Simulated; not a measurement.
## Sn_O (0) in a 36-atom cell of LaOF (R-3m)

Aim: the structure, spin and electronic states of Sn_O in LaOF (R-3m) with charge 0. The model is a cell of 36 host atoms with 1 O taken out and 1 Sn put in.

Program: an electronic-structure code. Level of theory: plane-wave PAW DFT, LDA; relaxation and single points of a defect supercell. Results are calculated unless marked as measured.

## 1. The starting structure

The cell holds 36 atoms: 12 La, 11 O, 12 F and 1 Sn. Its edges and angles: a = 7.954 Å, b = 11.931 Å, c = 6.997 Å, α = 73.5°, β = 73.5°, γ = 60.0°. It derives from LaOF (space group R-3m). Nearest the centre at fractional (0.689, 0.459, 0.868): Sn27 at 0.00 Å, La25 at 2.37 Å, La26 at 2.38 Å, La8 at 2.38 Å, La20 at 2.38 Å, F35 at 2.85 Å, F11 at 2.85 Å, F29 at 2.85 Å.

Screening for the image-charge correction: ε∞ = (3.81, 3.81, 3.51), ε0 = (13.95, 13.95, 12.34), computed on the host (DFPT, LDA).

The cell's shortest repeat is 7.0 Å.

The total moment is held at 2 μB.

## 2. Relaxing the atoms, LDA

Each atom starts 0.08 Å or so off its site in a random direction. Forces are taken at the zone centre alone. The moment is locked at 2 μB to get this spin state; other moments, where tried, are runs of their own.

The input, q0_M2.relax/input.yaml:

```yaml
crystal:
  lattice:
    - [-3.97690847, 6.88820753, 0.0]
    - [-11.93072542, 0.0, 0.0]
    - [-1.98845424, 1.14803459, 6.60923433]
  atoms:
    - { symbol: La, position: [0.12882996, 0.08588664, 0.22702023] }
    - { symbol: La, position: [0.37117004, 0.24744669, 0.77297977] }
    - { symbol: O, position: [0.18861673, 0.12574449, 0.86829963] }
    - { symbol: O, position: [0.31138327, 0.20758885, 0.13170037] }
    - { symbol: F, position: [0.06463813, 0.04309209, 0.61217121] }
    - { symbol: F, position: [0.43536187, 0.29024125, 0.38782879] }
    - { symbol: La, position: [0.12882996, 0.41921997, 0.22702023] }
    - { symbol: La, position: [0.37117004, 0.58078003, 0.77297977] }
    - { symbol: O, position: [0.18861673, 0.45907782, 0.86829963] }
    - { symbol: O, position: [0.31138327, 0.54092218, 0.13170037] }
    - { symbol: F, position: [0.06463813, 0.37642542, 0.61217121] }
    - { symbol: F, position: [0.43536187, 0.62357458, 0.38782879] }
    - { symbol: La, position: [0.12882996, 0.75255331, 0.22702023] }
    - { symbol: La, position: [0.37117004, 0.91411336, 0.77297977] }
    - { symbol: O, position: [0.18861673, 0.79241115, 0.86829963] }
    - { symbol: O, position: [0.31138327, 0.87425551, 0.13170037] }
    - { symbol: F, position: [0.06463813, 0.70975875, 0.61217121] }
    - { symbol: F, position: [0.43536187, 0.95690791, 0.38782879] }
    - { symbol: La, position: [0.62882996, 0.08588664, 0.22702023] }
    - { symbol: La, position: [0.87117004, 0.24744669, 0.77297977] }
    - { symbol: O, position: [0.68861673, 0.12574449, 0.86829963] }
    - { symbol: O, position: [0.81138327, 0.20758885, 0.13170037] }
    - { symbol: F, position: [0.56463813, 0.04309209, 0.61217121] }
    - { symbol: F, position: [0.93536187, 0.29024125, 0.38782879] }
    - { symbol: La, position: [0.62882996, 0.41921997, 0.22702023] }
    - { symbol: La, position: [0.87117004, 0.58078003, 0.77297977] }
    - { symbol: Sn, position: [0.68861673, 0.45907782, 0.86829963] }
    - { symbol: O, position: [0.81138327, 0.54092218, 0.13170037] }
    - { symbol: F, position: [0.56463813, 0.37642542, 0.61217121] }
    - { symbol: F, position: [0.93536187, 0.62357458, 0.38782879] }
    - { symbol: La, position: [0.62882996, 0.75255331, 0.22702023] }
    - { symbol: La, position: [0.87117004, 0.91411336, 0.77297977] }
    - { symbol: O, position: [0.68861673, 0.79241115, 0.86829963] }
    - { symbol: O, position: [0.81138327, 0.87425551, 0.13170037] }
    - { symbol: F, position: [0.56463813, 0.70975875, 0.61217121] }
    - { symbol: F, position: [0.93536187, 0.95690791, 0.38782879] }
  host:
    repeats: [2, 3, 1]
    atoms:
      - { symbol: La, position: [0.25765992, 0.25765992, 0.22702023] }
      - { symbol: La, position: [0.74234008, 0.74234008, 0.77297977] }
      - { symbol: O, position: [0.37723346, 0.37723346, 0.86829963] }
      - { symbol: O, position: [0.62276654, 0.62276654, 0.13170037] }
      - { symbol: F, position: [0.12927626, 0.12927626, 0.61217121] }
      - { symbol: F, position: [0.87072374, 0.87072374, 0.38782879] }
basis:
  ecutwfc: 420
  xc_grid: 2
hamiltonian:
  xc: lda
kpoints:
  mp_grid: { grid: [1, 1, 1] }
magnetization:
  spin_polarized: true
  initial_magnetization: 2
  spin_locking: { lock_magnetization: hard }
scf:
  occupations: { method: fixed }
  max_iter: 80
output:
  forces: true
  charged_corrections:
    epsilon: [3.81, 3.81, 3.51]
    static_epsilon: [13.95, 13.95, 12.34]
    defect_position: [0.688649, 0.459099, 0.868105]
relax:
  f_tol: 0.02
  max_steps: 80
  random_displacement: { amplitude: 0.08, seed: 5093 }
checkpoint:
  write: "../q0_M2.relax.run"
  compress: false
  write_wavefunctions: true
  write_every: 100000
```

Started as:

```bash
$ dft run input.yaml --threads 2 --pin off --max-ram 3768MiB --backend cpu --events-out ev --progress --plain --runs-dir out
```

Numbers of over 12 decimals in the logs are rounded to 6 here.

What it wrote:

```text
[... repeated set-up lines and file paths are left out, and long positions are rounded to six places ...]
Engine: dft, aarch64-unknown-linux-gnu
Pseudopotentials: kind: paw
Pseudopotential: La, paw, valence charge 11, recommended cutoff 420 eV (normal), La.paw
Pseudopotential: O, paw, valence charge 6, recommended cutoff 420 eV (normal), O.paw
Pseudopotential: F, paw, valence charge 7, recommended cutoff 420 eV (normal), F.paw
Pseudopotential: Sn, paw, valence charge 14, recommended cutoff 420 eV (normal), Sn.paw
Functional definition: SPW92
  exchange = slater_x
  correlation = pw_c
Crystal: 36 atoms, lattice volume = 543.156 Å³
Basis set: ecut = 420 eV, 10611 PW (Γ), exchange–correlation on 108×160×96 points (8 copies of the dense FFT grid, shifted against one another)
Bands: 185, of which v1, the nominal top of the filled ones, is band 148 counted from 1 (147 counted from 0)
Symmetry: 1 space group operations
k-points: 1
Non-local potential: La, projectors of the file, l = 0: 3, l = 1: 2, l = 2: 2, l = 3: 3
Non-local potential: O, projectors of the file, l = 0: 2, l = 1: 2, l = 2: 1
Non-local potential: F, projectors of the file, l = 0: 2, l = 1: 2, l = 2: 1
Non-local potential: Sn, projectors of the file, l = 0: 2, l = 1: 2, l = 2: 2, l = 3: 2
PAW form: soft (Blöchl's): semilocal exchange-correlation on the pseudo side does not see the compensation charge
PAW frozen core: La, regenerated for the run's functional, and the local potential with it (the file was generated under x = pbe(κ = 0.804, μ = 0.219515), c = pbe(β = 0.066725))
PAW frozen core: O, regenerated for the run's functional, and the local potential with it (the file was generated under x = pbe(κ = 0.804, μ = 0.219515), c = pbe(β = 0.066725))
PAW frozen core: F, regenerated for the run's functional, and the local potential with it (the file was generated under x = pbe(κ = 0.804, μ = 0.219515), c = pbe(β = 0.066725))
PAW frozen core: Sn, regenerated for the run's functional, and the local potential with it (the file was generated under x = pbe(κ = 0.804, μ = 0.219515), c = pbe(β = 0.066725))
PAW one-centre angular grid: La, 590 points (default); XC on 64 Gauss nodes
PAW one-centre angular grid: O, 110 points (default); XC on 64 Gauss nodes
PAW one-centre angular grid: F, 110 points (default); XC on 64 Gauss nodes
PAW one-centre angular grid: Sn, 590 points (default); XC on 64 Gauss nodes
Initial density: superposition of atomic densities (chi_scale 0.1, normalization cell, long waves kept (reshape's long-wave potential 0.62 eV rms))
Starting moments: Σ|m| = 2 μB on 36 of 36 sites
Initial wavefunctions: pseudopotential atomic-orbital guess
Functional: x = slater, c = lda
SCF iter   1: F=—  HF=-94669.781485 eV  |F-HF|=—  |Δ(HF+E_count)|=         —  Δρ=4.06e-1 (↑4.06e-1 ↓3.99e-1)  dr2=7.23e3  dr2_m=2.78e-1  M=2.000 μB ∫|m|=2.040 μB  β_m=0.30  ethr=3.10e-3  ⟨swp⟩=4.5  Hψ=1468  notcnv=0  defer=60
preconditioner: auto → Resta (q_TF=auto, 2.466 Å⁻¹)  ε∞=7.0  [insulator: Δε(μ)=0.009 eV  Ē_g=10.547 eV  n_scr=134 (ndim 8)  ℏωp=25.8 eV  f_vac=0.000  ε∞_Penn≈7.0]
spin=Collinear: Resta preconditioning applied to the charge; magnetization (m = ρ↑ − ρ↓) channel mixes plain (no charge-response kernel on spin).
SCF iter   2: F=—  HF=-94654.057601 eV  |F-HF|=—  |Δ(HF+E_count)|=    1.57e1  Δρ=1.54e-1 (↑1.54e-1 ↓1.40e-1)  dr2=6.46e2  dr2_m=2.62e0  M=2.000 μB ∫|m|=2.105 μB  β_m=0.27  ethr=3.10e-3  ⟨swp⟩=13.0  Hψ=2535  notcnv=1  defer=74
SCF iter   3: F=—  HF=-94566.808439 eV  |F-HF|=—  |Δ(HF+E_count)|=    8.72e1  Δρ=9.14e-2 (↑9.14e-2 ↓8.97e-2)  dr2=2.39e2  dr2_m=3.67e-1  M=2.000 μB ∫|m|=2.035 μB  β_m=0.34  ethr=3.10e-3  ⟨swp⟩=14.0  Hψ=2737  notcnv=0  defer=68
SCF iter   4: F=—  HF=-94524.445078 eV  |F-HF|=—  |Δ(HF+E_count)|=    4.24e1  Δρ=5.84e-2 (↑5.84e-2 ↓5.77e-2)  dr2=8.46e1  dr2_m=1.86e-1  M=2.000 μB ∫|m|=2.030 μB  β_m=0.67  ethr=3.10e-3  ⟨swp⟩=9.0  Hψ=1365  notcnv=0  defer=70
SCF iter   5: F=—  HF=-94494.778588 eV  |F-HF|=—  |Δ(HF+E_count)|=    2.97e1  Δρ=9.09e-2 (↑9.09e-2 ↓3.79e-2)  dr2=2.14e2  dr2_m=4.16e0  M=2.000 μB ∫|m|=2.147 μB  β_m=0.55  ethr=3.10e-3  ⟨swp⟩=10.5  Hψ=1497  notcnv=0  defer=67  recentre
SCF iter   6: F=—  HF=-94487.232351 eV  |F-HF|=—  |Δ(HF+E_count)|=    7.55e0  Δρ=1.68e-2 (↑1.68e-2 ↓1.34e-2)  dr2=6.80e0  dr2_m=9.32e-2  M=2.000 μB ∫|m|=2.031 μB  β_m=0.53  ethr=3.10e-3  ⟨swp⟩=9.0  Hψ=1546  notcnv=0  defer=70
SCF iter   7: F=—  HF=-94485.358795 eV  |F-HF|=—  |Δ(HF+E_count)|=    1.87e0  Δρ=9.14e-3 (↑9.14e-3 ↓5.76e-3)  dr2=1.69e0  dr2_m=4.41e-2  M=2.000 μB ∫|m|=2.029 μB  β_m=0.76  ethr=2.30e-3  ⟨swp⟩=6.5  Hψ=922  notcnv=0  defer=71
SCF iter   8: F=—  HF=-94484.898203 eV  |F-HF|=—  |Δ(HF+E_count)|=   4.61e-1  Δρ=5.64e-3 (↑5.64e-3 ↓4.50e-3)  dr2=5.78e-1  dr2_m=8.55e-3  M=2.000 μB ∫|m|=2.023 μB  β_m=0.70  ethr=5.72e-4  ⟨swp⟩=7.0  Hψ=925  notcnv=0  defer=70
SCF iter   9: F=—  HF=-94484.768565 eV  |F-HF|=—  |Δ(HF+E_count)|=   1.30e-1  Δρ=2.79e-3 (↑2.79e-3 ↓1.70e-3)  dr2=1.51e-1  dr2_m=3.51e-3  M=2.000 μB ∫|m|=2.026 μB  β_m=0.68  ethr=1.95e-4  ⟨swp⟩=4.0  Hψ=894  notcnv=0  defer=70
SCF iter  10: F=—  HF=-94484.739578 eV  |F-HF|=—  |Δ(HF+E_count)|=   2.90e-2  Δρ=1.66e-3 (↑1.66e-3 ↓8.04e-4)  dr2=5.29e-2  dr2_m=1.74e-3  M=2.000 μB ∫|m|=2.026 μB  β_m=0.79  ethr=5.11e-5  ⟨swp⟩=5.5  Hψ=816  notcnv=0  defer=70
SCF iter  11: F=—  HF=-94484.727500 eV  |F-HF|=—  |Δ(HF+E_count)|=   1.21e-2  Δρ=8.63e-4 (↑8.63e-4 ↓4.66e-4)  dr2=1.66e-2  dr2_m=4.13e-4  M=2.000 μB ∫|m|=2.025 μB  β_m=0.77  ethr=1.79e-5  ⟨swp⟩=5.0  Hψ=609  notcnv=0  defer=72
SCF iter  12: F=—  HF=-94484.722885 eV  |F-HF|=—  |Δ(HF+E_count)|=   4.61e-3  Δρ=3.84e-4 (↑3.84e-4 ↓3.69e-4)  dr2=3.95e-3  dr2_m=2.26e-5  M=2.000 μB ∫|m|=2.024 μB  β_m=0.73  ethr=5.60e-6  ⟨swp⟩=7.0  Hψ=673  notcnv=0  defer=71
SCF iter  13: F=—  HF=-94484.722116 eV  |F-HF|=—  |Δ(HF+E_count)|=   7.69e-4  Δρ=2.01e-4 (↑1.96e-4 ↓2.01e-4)  dr2=1.01e-3  dr2_m=1.68e-6  M=2.000 μB ∫|m|=2.024 μB  β_m=0.67  ethr=1.33e-6  ⟨swp⟩=3.0  Hψ=667  notcnv=0  defer=70
SCF iter  14: F=—  HF=-94484.721896 eV  |F-HF|=—  |Δ(HF+E_count)|=   2.20e-4  Δρ=5.73e-5 (↑5.64e-5 ↓5.73e-5)  dr2=1.38e-4  dr2_m=3.42e-7  M=2.000 μB ∫|m|=2.024 μB  β_m=0.76  ethr=3.42e-7  ⟨swp⟩=2.5  Hψ=575  notcnv=0  defer=70
SCF iter  15: F=—  HF=-94484.721867 eV  |F-HF|=—  |Δ(HF+E_count)|=   2.94e-5  Δρ=3.43e-5 (↑3.25e-5 ↓3.43e-5)  dr2=2.99e-5  dr2_m=1.53e-7  M=2.000 μB ∫|m|=2.024 μB  β_m=0.74  ethr=4.67e-8  ⟨swp⟩=2.0  Hψ=526  notcnv=0  defer=70
[...]
iter 1 solved again at ethr=1.17e-10 eV; its pass at ethr=3.10e-3 eV (dr2=3.47e-7 eV) is discarded
SCF iter   1: F=—  HF=-94492.837982 eV  |F-HF|=—  |Δ(HF+E_count)|=         —  Δρ=4.66e-6 (↑4.16e-6 ↓4.66e-6)  dr2=3.47e-7  dr2_m=4.95e-9  M=2.000 μB ∫|m|=2.049 μB  β_m=0.30  ethr=1.17e-10  ⟨swp⟩=1.0  Hψ=912  notcnv=0  defer=65
SCF iter   2: F=—  HF=-94492.837982 eV  |F-HF|=—  |Δ(HF+E_count)|=   4.19e-8  Δρ=2.71e-6 (↑2.37e-6 ↓2.71e-6)  dr2=1.37e-7  dr2_m=2.83e-9  M=2.000 μB ∫|m|=2.049 μB  β_m=0.47  ethr=1.17e-10  ⟨swp⟩=2.0  Hψ=385  notcnv=0  defer=65
iter 3 did not close the SCF: its close was put off for a magnetic moment that had not settled (scf_convergence_deferred on its scf_iter line)
SCF iter   3: F=-94492.837982 eV  HF=-94492.837982 eV  |F-HF|=8.29e-9  |Δ(HF+E_count)|=   1.06e-8  Δρ=1.28e-6 (↑1.07e-6 ↓1.28e-6)  dr2=3.86e-8  dr2_m=6.23e-10  M=2.000 μB ∫|m|=2.049 μB  β_m=0.60  ethr=3.38e-11  ⟨swp⟩=3.5  Hψ=972  notcnv=0
SCF iter   4: F=-94492.837982 eV  HF=-94492.837982 eV  |F-HF|=1.27e-9  |Δ(HF+E_count)|=   1.51e-9  Δρ=3.58e-7 (↑3.58e-7 ↓3.50e-7)  dr2=3.01e-9  dr2_m=3.64e-12  M=2.000 μB ∫|m|=2.049 μB  ethr=1.31e-11  ⟨swp⟩=1.5  Hψ=1060  notcnv=0
SCF 15 converged in 4 iterations: F = -94492.837982 eV  dr2 = 3.01e-9
relax step  15: F+E_penalty+E_count = -94492.83798175 eV  Δ(F+E_penalty+E_count) = -1.225e-7 eV  max|allowed force component| = 9.608e-3 eV/Å  Δτ_max = 0.0000 Å  (4 SCF iters, accepted)
NSCF: frozen V_eff on 1 k-points
the band table was solved once a step of the walk had ended and its energy, with any forces and stress, was formed, with the checks that follow a solve (2083 applications of the Hamiltonian). They found nothing against the state; [...]
SCF converged after 4 iterations
Magnetization: 2.0000 μB (149.0000 up, 147.0000 down)
Absolute magnetization: 2.0590 μB (∫|ρ↑−ρ↓|, with the PAW one-centre terms)
Spin contamination: 0.0044 ħ² per cell (⟨S²⟩ above its minimum at these occupations)
Per-site moments (μB) at R_I (Å): [(0.00167003, 0.964926), (0.00292665, 0.949029), (0.00294148, 0.921898), [... 33 left out ...]
Free energy (F): -94492.837982 eV
Harris-Foulkes:  -94492.837982 eV  (|F-HF|=1.27e-9)
Internal energy: -94492.837982 eV  (E = F + TS)
E sigma→0 (E₀):  -94492.837982 eV
Fermi energy:    11.676671 (↑ 11.653164, ↓ 11.676671) eV
--- Per-component energies (eV) ---
  E_band       = -346.263383
  E_kinetic    = 6949.819108
  E_local      = -14521.981930  (includes V_loc(G=0)·N_el)
  E_nonlocal   = 2638.598114
  E_hartree    = 5560.376034
  E_xc         = -3808.191945
  E_vxc        = -4150.447660  (∫ρ·V_xc dr)
  E_paw        = -70802.815090  (= ΣΔE_a)
  E_vpaw       = -2383.053622  (= ΣTr[D̂ρ^β])
  E_aug_tail   = 0.051711  (compensation charges beyond the density's cutoff)
  E_ewald      = -20515.416635
  E_core_change = 6.722651  (= ΣΔE_core)
  E_smearing   = -0.000000  (= −TS)
  E_closure    = 0.000000  (closes the sum)
  Σ components = -94492.837982   (vs F -94492.837982, Δ=0.00e0)
--- Forces (eV/Å), atoms counted from 1 ---
  atom   1  La     0.00497162    -0.00180159    -0.00186670
  atom   2  La     0.00671846    -0.00174089    -0.00012516
  atom   3  O      0.00229840    -0.00111321    -0.00090998
  atom   4  O     -0.00130596    -0.00238595    -0.00151420
  atom   5  F     -0.00275082    -0.00072550     0.00108573
  atom   6  F     -0.00451454     0.00144637    -0.00071233
  atom   7  La    -0.00440676    -0.00918840    -0.00172393
  atom   8  La    -0.00224183     0.00177493    -0.00468543
  atom   9  O      0.00252905     0.00129234     0.00086172
  atom  10  O     -0.00044629     0.00520642     0.00703783
  atom  11  F     -0.00186682     0.00078705    -0.00255281
  atom  12  F      0.00358984     0.00096699     0.00135841
  atom  13  La     0.00072978    -0.00550635    -0.00231889
  atom  14  La    -0.00174554    -0.00406887    -0.00184630
  atom  15  O      0.00175864    -0.00202204     0.00288866
  atom  16  O     -0.00166056     0.00009777    -0.00259521
  atom  17  F     -0.00040413     0.00007789    -0.00082924
  atom  18  F     -0.00130105    -0.00033188    -0.00167984
  atom  19  La     0.00643881     0.00960799     0.00251410
  atom  20  La    -0.00357395    -0.00085634    -0.00132660
  atom  21  O     -0.00281980    -0.00327019    -0.00138668
  atom  22  O     -0.00127700    -0.00050288     0.00487476
  atom  23  F     -0.00064913     0.00046541     0.00155383
  atom  24  F      0.00034787    -0.00152834     0.00130816
  atom  25  La    -0.00189867    -0.00046883    -0.00306906
  atom  26  La     0.00293128     0.00282491     0.00206852
  atom  27  Sn    -0.00574790     0.00278047     0.00231374
  atom  28  O     -0.00171862     0.00322603     0.00139025
  atom  29  F      0.00089510    -0.00175661    -0.00270633
  atom  30  F      0.00158034     0.00030600     0.00186300
  atom  31  La     0.00000461     0.00477851     0.00095166
  atom  32  La     0.00254863     0.00408553    -0.00070705
  atom  33  O      0.00183157    -0.00211342    -0.00112332
  atom  34  O     -0.00325982     0.00008457    -0.00046148
  atom  35  F      0.00457631     0.00020081     0.00110015
  atom  36  F     -0.00015099    -0.00062318     0.00095933
  max |Σ_I F_I| component: 1.07e-5 eV/Å
--- Band table (eV) ---
  k-point 0 ↑: bands = ["-20.5273", "-20.4457", "-20.3170", "-20.2551", [... 177 left out ...] "14.7027", "14.7062", "14.7268", "14.7345"]
  k-point 0 ↓: bands = ["-20.4899", "-20.3988", "-20.2916", "-20.2341", [... 177 left out ...] "14.7202", "14.7317", "14.7398", "14.7497"]
--- Relaxed structure (15 steps of the walk, 13 accepted, 0 SCFs on fresh bases) ---
  F+E_penalty+E_count = -94492.83798175 eV   max|allowed force component| = 9.608e-3 eV/Å
  atoms:
    - { symbol: La, position: [0.136190, 0.083365, 0.230380] }
    - { symbol: La, position: [0.370662, 0.252659, 0.778386] }
    - { symbol: O, position: [0.212561, 0.114372, 0.876945] }
    - { symbol: O, position: [0.307889, 0.212969, 0.134834] }
    - { symbol: F, position: [0.087352, 0.019544, 0.595349] }
    - { symbol: F, position: [0.441013, 0.289552, 0.382536] }
    - { symbol: La, position: [0.126089, 0.417144, 0.237047] }
    - { symbol: La, position: [0.302857, 0.615989, 0.777149] }
    - { symbol: O, position: [0.188432, 0.456968, 0.870986] }
    - { symbol: O, position: [0.300203, 0.549104, 0.128519] }
    - { symbol: F, position: [0.093767, 0.357517, 0.602728] }
    - { symbol: F, position: [0.423585, 0.621717, 0.395140] }
    - { symbol: La, position: [0.123622, 0.757729, 0.226680] }
    - { symbol: La, position: [0.381120, 0.910509, 0.779605] }
    - { symbol: O, position: [0.167306, 0.808846, 0.877738] }
    - { symbol: O, position: [0.313787, 0.873160, 0.138890] }
    - { symbol: F, position: [0.038074, 0.740072, 0.587722] }
    - { symbol: F, position: [0.436205, 0.965995, 0.389090] }
    - { symbol: La, position: [0.627026, 0.087062, 0.233878] }
    - { symbol: La, position: [0.923232, 0.193207, 0.780396] }
    - { symbol: O, position: [0.688026, 0.122670, 0.874672] }
    - { symbol: O, position: [0.821214, 0.203142, 0.127302] }
    - { symbol: F, position: [0.561711, 0.046007, 0.614425] }
    - { symbol: F, position: [0.934446, 0.283292, 0.396899] }
    - { symbol: La, position: [0.625537, 0.413564, 0.243646] }
    - { symbol: La, position: [0.889522, 0.602368, 0.782402] }
    - { symbol: Sn, position: [0.700043, 0.458335, 0.785808] }
    - { symbol: O, position: [0.807915, 0.545856, 0.135609] }
    - { symbol: F, position: [0.556367, 0.373911, 0.596671] }
    - { symbol: F, position: [0.934859, 0.624794, 0.402480] }
    - { symbol: La, position: [0.625460, 0.750261, 0.243310] }
    - { symbol: La, position: [0.852491, 0.923871, 0.780390] }
    - { symbol: O, position: [0.685815, 0.797694, 0.879043] }
    - { symbol: O, position: [0.801841, 0.877490, 0.138813] }
    - { symbol: F, position: [0.515267, 0.739732, 0.597170] }
    - { symbol: F, position: [0.926972, 0.965804, 0.386889] }
```

The job ended after 2.1 min (2 threads of Arm Neoverse V2, shared host; peak memory 0.92 GiB).

Relaxation path:

| step | energy less that of the first step (eV) | largest force component (eV/Å) |
| --- | --- | --- |
| 1 | 0.0000 | 13.6296 |
| 2 | -5.1700 | 5.0040 |
| 3 | -7.5048 | 0.8847 |
| 4 | -7.8225 | 0.6025 |
| 5 | -7.9512 | 0.3161 |
| 6 | -8.0360 | 0.3493 |
| 7 | -8.0880 | 0.1645 |
| 8 | -8.0619 | 0.3293 |
| 9 | -8.1092 | 0.0828 |
| 10 | -8.1086 | 0.1173 |
| 11 | -8.1146 | 0.0381 |
| 12 | -8.1154 | 0.0576 |
| 13 | -8.1158 | 0.0529 |
| 14 | -8.1161 | 0.0097 |
| 15 | -8.1161 | 0.0096 |

Relaxation steps 8, 10 were tried and not accepted.

The atoms that moved most (Å, from the sites as typed, ahead of the random displacement, the mean shift of all atoms taken out):

| atom | dx | dy | dz | length |
| --- | --- | --- | --- | --- |
| La20 | 0.437 | 0.381 | 0.047 | 0.581 |
| Sn27 | 0.139 | -0.003 | -0.547 | 0.564 |
| La8 | -0.145 | -0.452 | 0.026 | 0.476 |
| F35 | -0.120 | -0.344 | -0.101 | 0.378 |
| La26 | -0.338 | 0.151 | 0.061 | 0.375 |
| F17 | -0.196 | -0.198 | -0.163 | 0.323 |
| F5 | 0.235 | 0.151 | -0.113 | 0.301 |
| F11 | 0.140 | 0.203 | -0.064 | 0.255 |

Final coordinates:

```xyz
36
Lattice="-3.9769 6.8882 0.0000 -11.9307 0.0000 0.0000 -1.9885 1.1480 6.6092" Properties=species:S:1:pos:R:3 pbc="T T T"
La   -1.9943    1.2026    1.5226
La   -6.0363    3.4468    5.1445
O    -3.9536    2.4709    5.7959
O    -4.0334    2.2756    0.8911
F    -1.7644    1.2852    3.9348
F    -5.9691    3.4770    2.5283
La   -5.9496    1.1407    1.5667
La  -10.0990    2.9783    5.1364
O    -7.9332    2.2979    5.7566
O    -8.0006    2.2154    0.8494
F    -5.8368    1.3378    3.9836
F    -9.8878    3.3714    2.6116
La   -9.9826    1.1118    1.4982
La  -13.9289    3.5202    5.1526
O   -12.0608    2.1601    5.8012
O   -11.9415    2.3209    0.9180
F   -10.1497    0.9370    3.8844
F   -14.0335    3.4514    2.5716
La   -3.9974    4.5876    1.5458
La   -7.5285    7.2553    5.1578
O    -5.9390    5.7434    5.7809
O    -5.9427    5.8028    0.8414
F    -4.0045    4.5746    4.0609
F    -7.8853    6.8923    2.6232
La   -7.9063    4.5885    1.6103
La  -12.2800    7.0254    5.1711
Sn   -9.8148    5.7242    5.1936
O    -9.9951    5.7208    0.8963
F    -7.8601    4.5174    3.9435
F   -11.9724    6.9016    2.6601
La  -11.9224    4.5876    1.6081
La  -15.9645    6.7681    5.1578
O   -13.9924    5.7332    5.8098
O   -13.9340    5.6826    0.9175
F   -12.0622    4.2348    3.9468
F   -15.9785    6.8293    2.5570
```

The largest force component ends at 0.0096 eV/Å, within the tolerance of 0.02 eV/Å. The energy fell by 8.12 eV, counted from the randomly displaced start.

Neighbours of Sn27 at the end:

| atom | distance (Å) |
| --- | --- |
| F29 | 2.615 |
| La20 | 2.752 |
| La8 | 2.761 |
| F11 | 2.779 |
| La26 | 2.788 |
| F35 | 2.970 |
| La25 | 3.027 |
| O22 | 3.185 |

(Continued in part 2 of 2.)

[Logs are printed without paths, hosts, clocks, repeated set-up lines and the standing remarks that a program may print on its own settings, such as how far it seeks lower states.]

[Hosts, paths, dates, database ids (printed as entryN), source tags and the programs' standing remarks are cut or masked in the printed files.]

[A defect's name tells the site on which it was built; relaxed atoms can leave that site.]

[For some hosts the program warned that the k-mesh of the response run may be too coarse for force constants and the static dielectric constant; such warnings are not shown here.]
